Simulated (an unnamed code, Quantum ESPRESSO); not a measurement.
**K2Te (Fm-3m): third-order response**

Wanted: vibrational spectra of K2Te (Fm-3m) from linear and non-linear response.

Method: DFT LDA, scalar-relativistic, plane waves, PseudoDojo norm-conserving pseudopotentials, in Quantum ESPRESSO 8.0 development, patched.

The database entry behind the starting cell differs from later determinations by our own check (0.1 to 0.3 % short, probably kX units), so it need not match the best structure at ambient conditions.

**1. Starting point**

It takes space group Fm-3m (No. 225, cubic). Conventional cell: a = 8.152 Å, b = 8.152 Å, c = 8.152 Å, α = 90.00°, β = 90.00°, γ = 90.00°. Nearest to K lie 4 Te at 3.53 Å. Te has 8 K at 3.53 Å nearest. Farther neighbours and most contacts between anions are not listed.

Structure file:

```cif
data_structure
_symmetry_space_group_name_H-M 'P 1'
_symmetry_Int_Tables_number 1
_cell_length_a 5.7643
_cell_length_b 5.7643
_cell_length_c 5.7643
_cell_angle_alpha 60.000
_cell_angle_beta 60.000
_cell_angle_gamma 60.000
_cell_volume 135.44
loop_
_atom_site_label
_atom_site_type_symbol
_atom_site_fract_x
_atom_site_fract_y
_atom_site_fract_z
_atom_site_occupancy
K1 K 0.75000 0.75000 0.75000 1
K2 K 0.25000 0.25000 0.25000 1
Te3 Te 0.00000 0.00000 0.00000 1
```

**2. A first look**

A cheap run with smearing and empty bands tells whether the crystal has a gap, which decides between fixed occupations and smearing later on.

Input file probe.in:

```
&control
   calculation = 'scf'
   prefix = 'x'
   outdir = './tmp'
   pseudo_dir = './pseudo'
   tprnfor = .true.
   tstress = .true.
   verbosity = 'high'
/
&system
   ibrav = 2
   celldm(1) = 15.40504737
   nat = 3
   ntyp = 2
   ecutwfc = 82.0
   occupations = 'smearing'
   smearing = 'gaussian'
   degauss = 0.01
/
&electrons
   conv_thr = 1.0d-07
   mixing_beta = 0.7
   electron_maxstep = 100
/
ATOMIC_SPECIES
 K      39.0983  K.upf
 Te    127.6000  Te.upf
ATOMIC_POSITIONS crystal
 K      0.750000000   0.750000000   0.750000000
 K      0.250000000   0.250000000   0.250000000
 Te     0.000000000   0.000000000   0.000000000
K_POINTS automatic
 4 4 4 0 0 0
```

Launch:

```bash
$ OMP_NUM_THREADS=1 mpirun -n 4 pw.x -nk 4 -in probe.in > probe.out
```

Output:

```text
[banners, grids, parts of the stress and lines that vanish by symmetry left out]
Program PWSCF v.8.0dev
     bravais-lattice index     =            2
     lattice parameter (alat)  =      15.4050  a.u.
[...]
kinetic-energy cutoff     =      82.0000  Ry
     charge density cutoff     =     328.0000  Ry
     scf convergence threshold =      1.0E-07
[...]
Exchange-correlation= SLA-PW-NOGX-NOGC
                           (   1   4   0   0   0   0   0)
[...]
48 Sym. Ops., with inversion, found
[...]
(     0          1          0      )
                  (     0          0          1      )
[...]
(  0.0000000  1.0000000  0.0000000 )
                  (  0.0000000  0.0000000  1.0000000 )
[...]
(     1          0         -1      )
                  (     0          0         -1      )
[...]
( -1.0000000  0.0000000  0.0000000 )
                  (  0.0000000  1.0000000  0.0000000 )
[...]
number of k points=     8  Gaussian smearing, width (Ry)=  0.0100
[...]
c_bands: 1 eigenvalues not converged on the other pools
[...]
End of self-consistent calculation
[...]
the Fermi energy is     3.3945 ev
!    total energy              =    -329.17324600 Ry
[...]
convergence has been achieved in   8 iterations
[...]
atom    1 type  1   force =    -0.00000000   -0.00000000    0.00000000
     atom    2 type  1   force =     0.00000000    0.00000000   -0.00000000
     atom    3 type  2   force =     0.00000000    0.00000000    0.00000000
[...]
Total force =     0.000000     Total SCF correction =     0.000000
[...]
total   stress  (Ry/bohr**3)                   (kbar)     P=      -11.87
[...]
XML data file, charge density, pseudopotentials, collected wavefunctions

   JOB DONE.
```

Elapsed: 9.3 s, on 4 MPI ranks of Arm Neoverse V1, shared host; 37 s of CPU time.

Read from the output:

```
volume per atom   : 45.15 Å³
pressure          : -1.187 GPa
gap on the k-mesh : 1.961 eV
```

A gap of 2.0 eV opens on this mesh, so the crystal is taken as an insulator; the start stands at -1.2 GPa.

**3. Relaxation**

The relaxation runs at a cutoff a fifth above that of the response, since stress converges more slowly with the basis than frequencies do. Forces and stress are brought to rest with tight thresholds.

Input file relax.in:

```
&control
   calculation = 'vc-relax'
   prefix = 'x'
   outdir = './tmp'
   pseudo_dir = './pseudo'
   tprnfor = .true.
   tstress = .true.
   forc_conv_thr = 2.0d-05
   etot_conv_thr = 1.0d-07
   nstep = 40
/
&system
   ibrav = 2
   celldm(1) = 15.40504737
   nat = 3
   ntyp = 2
   ecutwfc = 98
   occupations = 'fixed'
   nbnd = 19
/
&electrons
   conv_thr = 1.0d-11
   mixing_beta = 0.7
   electron_maxstep = 100
/
&ions
/
&cell
   press_conv_thr = 0.2
/
ATOMIC_SPECIES
 K      39.0983  K.upf
 Te    127.6000  Te.upf
ATOMIC_POSITIONS crystal
 K      0.750000000   0.750000000   0.750000000
 K      0.250000000   0.250000000   0.250000000
 Te     0.000000000   0.000000000   0.000000000
K_POINTS automatic
 6 6 6 0 0 0
```

Launch:

```bash
$ OMP_NUM_THREADS=1 mpirun -n 4 pw.x -nk 4 -in relax.in > relax.out
```

Output:

```text
[banners, grids, parts of the stress and lines that vanish by symmetry left out]
[banner, memory and clock lines left out]
Program PWSCF v.8.0dev

[...]
kinetic-energy cutoff     =      98.0000  Ry
     charge density cutoff     =     392.0000  Ry
     scf convergence threshold =      1.0E-11
[...]
energy convergence thresh.=      1.0E-07
     force convergence thresh. =      2.0E-05
     press convergence thresh. =      2.0E-01
     Exchange-correlation= SLA-PW-NOGX-NOGC
                           (   1   4   0   0   0   0   0)
[...]
48 Sym. Ops., with inversion, found
[...]
number of k points=    16
[...]
c_bands: 1 eigenvalues not converged on the other pools
[...]
End of self-consistent calculation
[...]
highest occupied, lowest unoccupied level (ev):     2.4062    4.3683
!    total energy              =    -329.17338578 Ry
[...]
convergence has been achieved in  11 iterations
[...]
atom    1 type  1   force =     0.00000000    0.00000000   -0.00000000
     atom    2 type  1   force =     0.00000000    0.00000000    0.00000000
     atom    3 type  2   force =    -0.00000000    0.00000000   -0.00000000
     Total force =     0.000000     Total SCF correction =     0.000000
[...]
total   stress  (Ry/bohr**3)                   (kbar)     P=      -11.87
[...]
number of bfgs steps    =   0
[...]
CELL_PARAMETERS (alat= 15.40504737)
[...]
ATOMIC_POSITIONS (crystal)
K                0.7500000000        0.7500000000        0.7500000000
K                0.2500000000        0.2500000000        0.2500000000
Te              -0.0000000000       -0.0000000000        0.0000000000
[...]
New effective cutoffs (rho, wfc):  393.52   98.38
[...]
End of self-consistent calculation
[...]
highest occupied, lowest unoccupied level (ev):     2.4435    4.4191
!    total energy              =    -329.17381812 Ry
[...]
convergence has been achieved in   7 iterations
[...]
atom    1 type  1   force =     0.00000000    0.00000000   -0.00000000
     atom    2 type  1   force =    -0.00000000   -0.00000000    0.00000000
     atom    3 type  2   force =     0.00000000    0.00000000   -0.00000000
     Total force =     0.000000     Total SCF correction =     0.000000
[...]
total   stress  (Ry/bohr**3)                   (kbar)     P=      -11.18
[...]
number of bfgs steps    =   1
[...]
WARNING: bfgs curvature condition failed, Theta= 0.853
[...]
CELL_PARAMETERS (alat= 15.40504737)
[...]
ATOMIC_POSITIONS (crystal)
K                0.7500000000        0.7500000000        0.7500000000
[...]
New effective cutoffs (rho, wfc):  395.91   98.98
[...]
End of self-consistent calculation
[...]
highest occupied, lowest unoccupied level (ev):     2.5003    4.4963
!    total energy              =    -329.17441416 Ry
[...]
convergence has been achieved in   8 iterations
[...]
atom    1 type  1   force =     0.00000000    0.00000000   -0.00000000
     atom    2 type  1   force =    -0.00000000   -0.00000000    0.00000000
     atom    3 type  2   force =     0.00000000    0.00000000    0.00000000
     Total force =     0.000000     Total SCF correction =     0.000000
[...]
total   stress  (Ry/bohr**3)                   (kbar)     P=      -10.10
[...]
number of bfgs steps    =   2
[...]
atom    2 type  1   force =     0.00000000    0.00000000    0.00000000
[...]
Total force =     0.000000     Total SCF correction =     0.000000
[...]
total   stress  (Ry/bohr**3)                   (kbar)     P=       -5.58
[...]
number of bfgs steps    =   4
[...]
CELL_PARAMETERS (alat= 15.40504737)
[...]
ATOMIC_POSITIONS (crystal)
[...]
New effective cutoffs (rho, wfc):  413.64  103.41
[...]
highest occupied, lowest unoccupied level (ev):     2.9401    5.0776
!    total energy              =    -329.17664517 Ry
[...]
convergence has been achieved in  11 iterations
[...]
Total force =     0.000000     Total SCF correction =     0.000000
[...]
total   stress  (Ry/bohr**3)                   (kbar)     P=       -0.78
[...]
number of bfgs steps    =   5
[...]
CELL_PARAMETERS (alat= 15.40504737)
[...]
ATOMIC_POSITIONS (crystal)
[...]
New effective cutoffs (rho, wfc):  415.01  103.75
[...]
highest occupied, lowest unoccupied level (ev):     2.9751    5.1235
!    total energy              =    -329.17665557 Ry
[...]
convergence has been achieved in   8 iterations
[...]
atom    2 type  1   force =     0.00000000    0.00000000    0.00000000
     atom    3 type  2   force =     0.00000000    0.00000000    0.00000000
     Total force =     0.000000     Total SCF correction =     0.000000
[...]
total   stress  (Ry/bohr**3)                   (kbar)     P=        0.05
[...]
number of bfgs steps    =   6
[...]
CELL_PARAMETERS (alat= 15.40504737)
[...]
ATOMIC_POSITIONS (crystal)
[...]
New effective cutoffs (rho, wfc):  414.93  103.73
[...]
End of self-consistent calculation
[...]
highest occupied, lowest unoccupied level (ev):     2.9729    5.1206
!    total energy              =    -329.17665561 Ry
[...]
convergence has been achieved in   6 iterations
[...]
atom    1 type  1   force =     0.00000000    0.00000000   -0.00000000
     atom    2 type  1   force =     0.00000000    0.00000000   -0.00000000
     atom    3 type  2   force =    -0.00000000    0.00000000    0.00000000
     Total force =     0.000000     Total SCF correction =     0.000000
[...]
total   stress  (Ry/bohr**3)                   (kbar)     P=       -0.00
[...]
bfgs converged in   8 scf cycles and   7 bfgs steps
[...]
End of BFGS Geometry Optimization
     Final enthalpy           =    -329.1766556133 Ry
     File ./tmp/x.bfgs deleted, as requested
[...]
CELL_PARAMETERS (alat= 15.40504737)
[...]
ATOMIC_POSITIONS (crystal)
[...]
K                0.2500000000        0.2500000000        0.2500000000
Te               0.0000000000        0.0000000000       -0.0000000000
[...]
Final scf calculation at the relaxed structure.
[...]
kinetic-energy cutoff     =      98.0000  Ry
     charge density cutoff     =     392.0000  Ry
     scf convergence threshold =      1.0E-13
[...]
press convergence thresh. =      2.0E-01
     Exchange-correlation= SLA-PW-NOGX-NOGC
                           (   1   4   0   0   0   0   0)
[...]
48 Sym. Ops., with inversion, found
[...]
number of k points=    16
[...]
c_bands: 1 eigenvalues not converged on the other pools
[...]
End of self-consistent calculation
[...]
highest occupied, lowest unoccupied level (ev):     2.9730    5.1206
!    total energy              =    -329.17662243 Ry
[...]
convergence has been achieved in  13 iterations
[...]
atom    1 type  1   force =    -0.00000000    0.00000000    0.00000000
     atom    2 type  1   force =     0.00000000   -0.00000000   -0.00000000
     atom    3 type  2   force =     0.00000000    0.00000000   -0.00000000
     Total force =     0.000000     Total SCF correction =     0.000000
[...]
total   stress  (Ry/bohr**3)                   (kbar)     P=        0.02
[...]
XML data file, charge density, pseudopotentials, collected wavefunctions
```

Run time: 4.4 min. Hardware: 4 MPI ranks; 17 min of CPU time.

Step by step:

```csv
step,energy less that of the first step (eV),largest force (eV/Å),pressure (GPa),volume (Å³)
1,0.0000,0.0000,-1.19,135.44
2,-0.0059,0.0000,-1.12,134.62
3,-0.0140,0.0000,-1.01,133.40
4,-0.0245,0.0000,-0.84,131.58
5,-0.0363,0.0000,-0.56,128.89
6,-0.0443,0.0000,-0.08,124.92
7,-0.0445,0.0000,0.01,124.29
8,-0.0445,0.0000,0.00,124.33
9,-0.0440,0.0000,0.00,124.33
```

```csv
"conventional cell, symmetrised",before,after,change
a (Å),8.152,7.923,-2.8 %
b (Å),8.152,7.923,-2.8 %
c (Å),8.152,7.923,-2.8 %
volume (Å³/atom),45.15,41.44,-8.2 %
```

The relaxed structure:

```
CELL_PARAMETERS angstrom
-3.96143 0.00000 3.96143
0.00000 3.96143 3.96143
-3.96143 3.96143 0.00000
ATOMIC_POSITIONS crystal
K 0.75000 0.75000 0.75000
K 0.25000 0.25000 0.25000
Te 0.00000 0.00000 0.00000
```

The last row of the table of steps is pw.x's closing run on a basis chosen anew for the final cell, so its energy can jump.

Numbers from this step:

```yaml
volume_per_atom: 41.44 Å³
pressure: 0.002 GPa
gap_on_the_k_mesh: 2.148 eV
```

The volume changes by -8.2 % from the cell with which this run began.

**4. Self-consistent run for the response**

The response is built on this ground state, so it is converged far tighter than an energy would need. With a gap, occupations are fixed, which also allows the response to an electric field.

Input file scf.in:

```
&control
   calculation = 'scf'
   prefix = 'x'
   outdir = './tmp'
   pseudo_dir = './pseudo'
   tprnfor = .true.
   tstress = .true.
/
&system
   ibrav = 2
   celldm(1) = 14.97204603
   nat = 3
   ntyp = 2
   ecutwfc = 82.0
   occupations = 'fixed'
   nbnd = 19
/
&electrons
   conv_thr = 1.0d-12
   mixing_beta = 0.7
   electron_maxstep = 100
/
ATOMIC_SPECIES
 K      39.0983  K.upf
 Te    127.6000  Te.upf
ATOMIC_POSITIONS crystal
 K      0.750000000   0.750000000   0.750000000
 K      0.250000000   0.250000000   0.250000000
 Te     0.000000000   0.000000000   0.000000000
K_POINTS automatic
 6 6 6 0 0 0
```

Launch:

```bash
$ OMP_NUM_THREADS=1 mpirun -n 4 pw.x -nk 4 -in scf.in > scf.out
```

Output:

```text
[banners, grids, parts of the stress and lines that vanish by symmetry left out]
[banner, memory and clock lines left out]
Program PWSCF v.8.0dev

[...]
kinetic-energy cutoff     =      82.0000  Ry
     charge density cutoff     =     328.0000  Ry
     scf convergence threshold =      1.0E-12
[...]
Exchange-correlation= SLA-PW-NOGX-NOGC
                           (   1   4   0   0   0   0   0)
[...]
48 Sym. Ops., with inversion, found
[...]
number of k points=    16
[...]
c_bands: 1 eigenvalues not converged on the other pools
[...]
End of self-consistent calculation
[...]
highest occupied, lowest unoccupied level (ev):     2.9731    5.1207
!    total energy              =    -329.17655295 Ry
[...]
convergence has been achieved in  16 iterations
[...]
atom    1 type  1   force =     0.00000000   -0.00000000    0.00000000
     atom    2 type  1   force =    -0.00000000    0.00000000   -0.00000000
     atom    3 type  2   force =     0.00000000    0.00000000   -0.00000000
     Total force =     0.000000     Total SCF correction =     0.000000
[...]
total   stress  (Ry/bohr**3)                   (kbar)     P=        0.01
[...]
XML data file, charge density, pseudopotentials, collected wavefunctions
```

Wall time 23 s (4 MPI ranks); 93 s of CPU time.

Read from the output:

```yaml
pressure: 0.001 GPa
```

The cell stands at 0.001 GPa, close enough for phonons.

[end of part 1 of 3]

[Host names and launcher messages were left out of these logs when they were recorded.]

[Logs are printed without paths, hosts, clocks, repeated set-up lines and the standing remarks that a program may print on its own settings, such as how far it seeks lower states.]

[Hosts, paths, dates, database ids (printed as entryN), source tags and the programs' standing remarks are cut or masked in the printed files.]
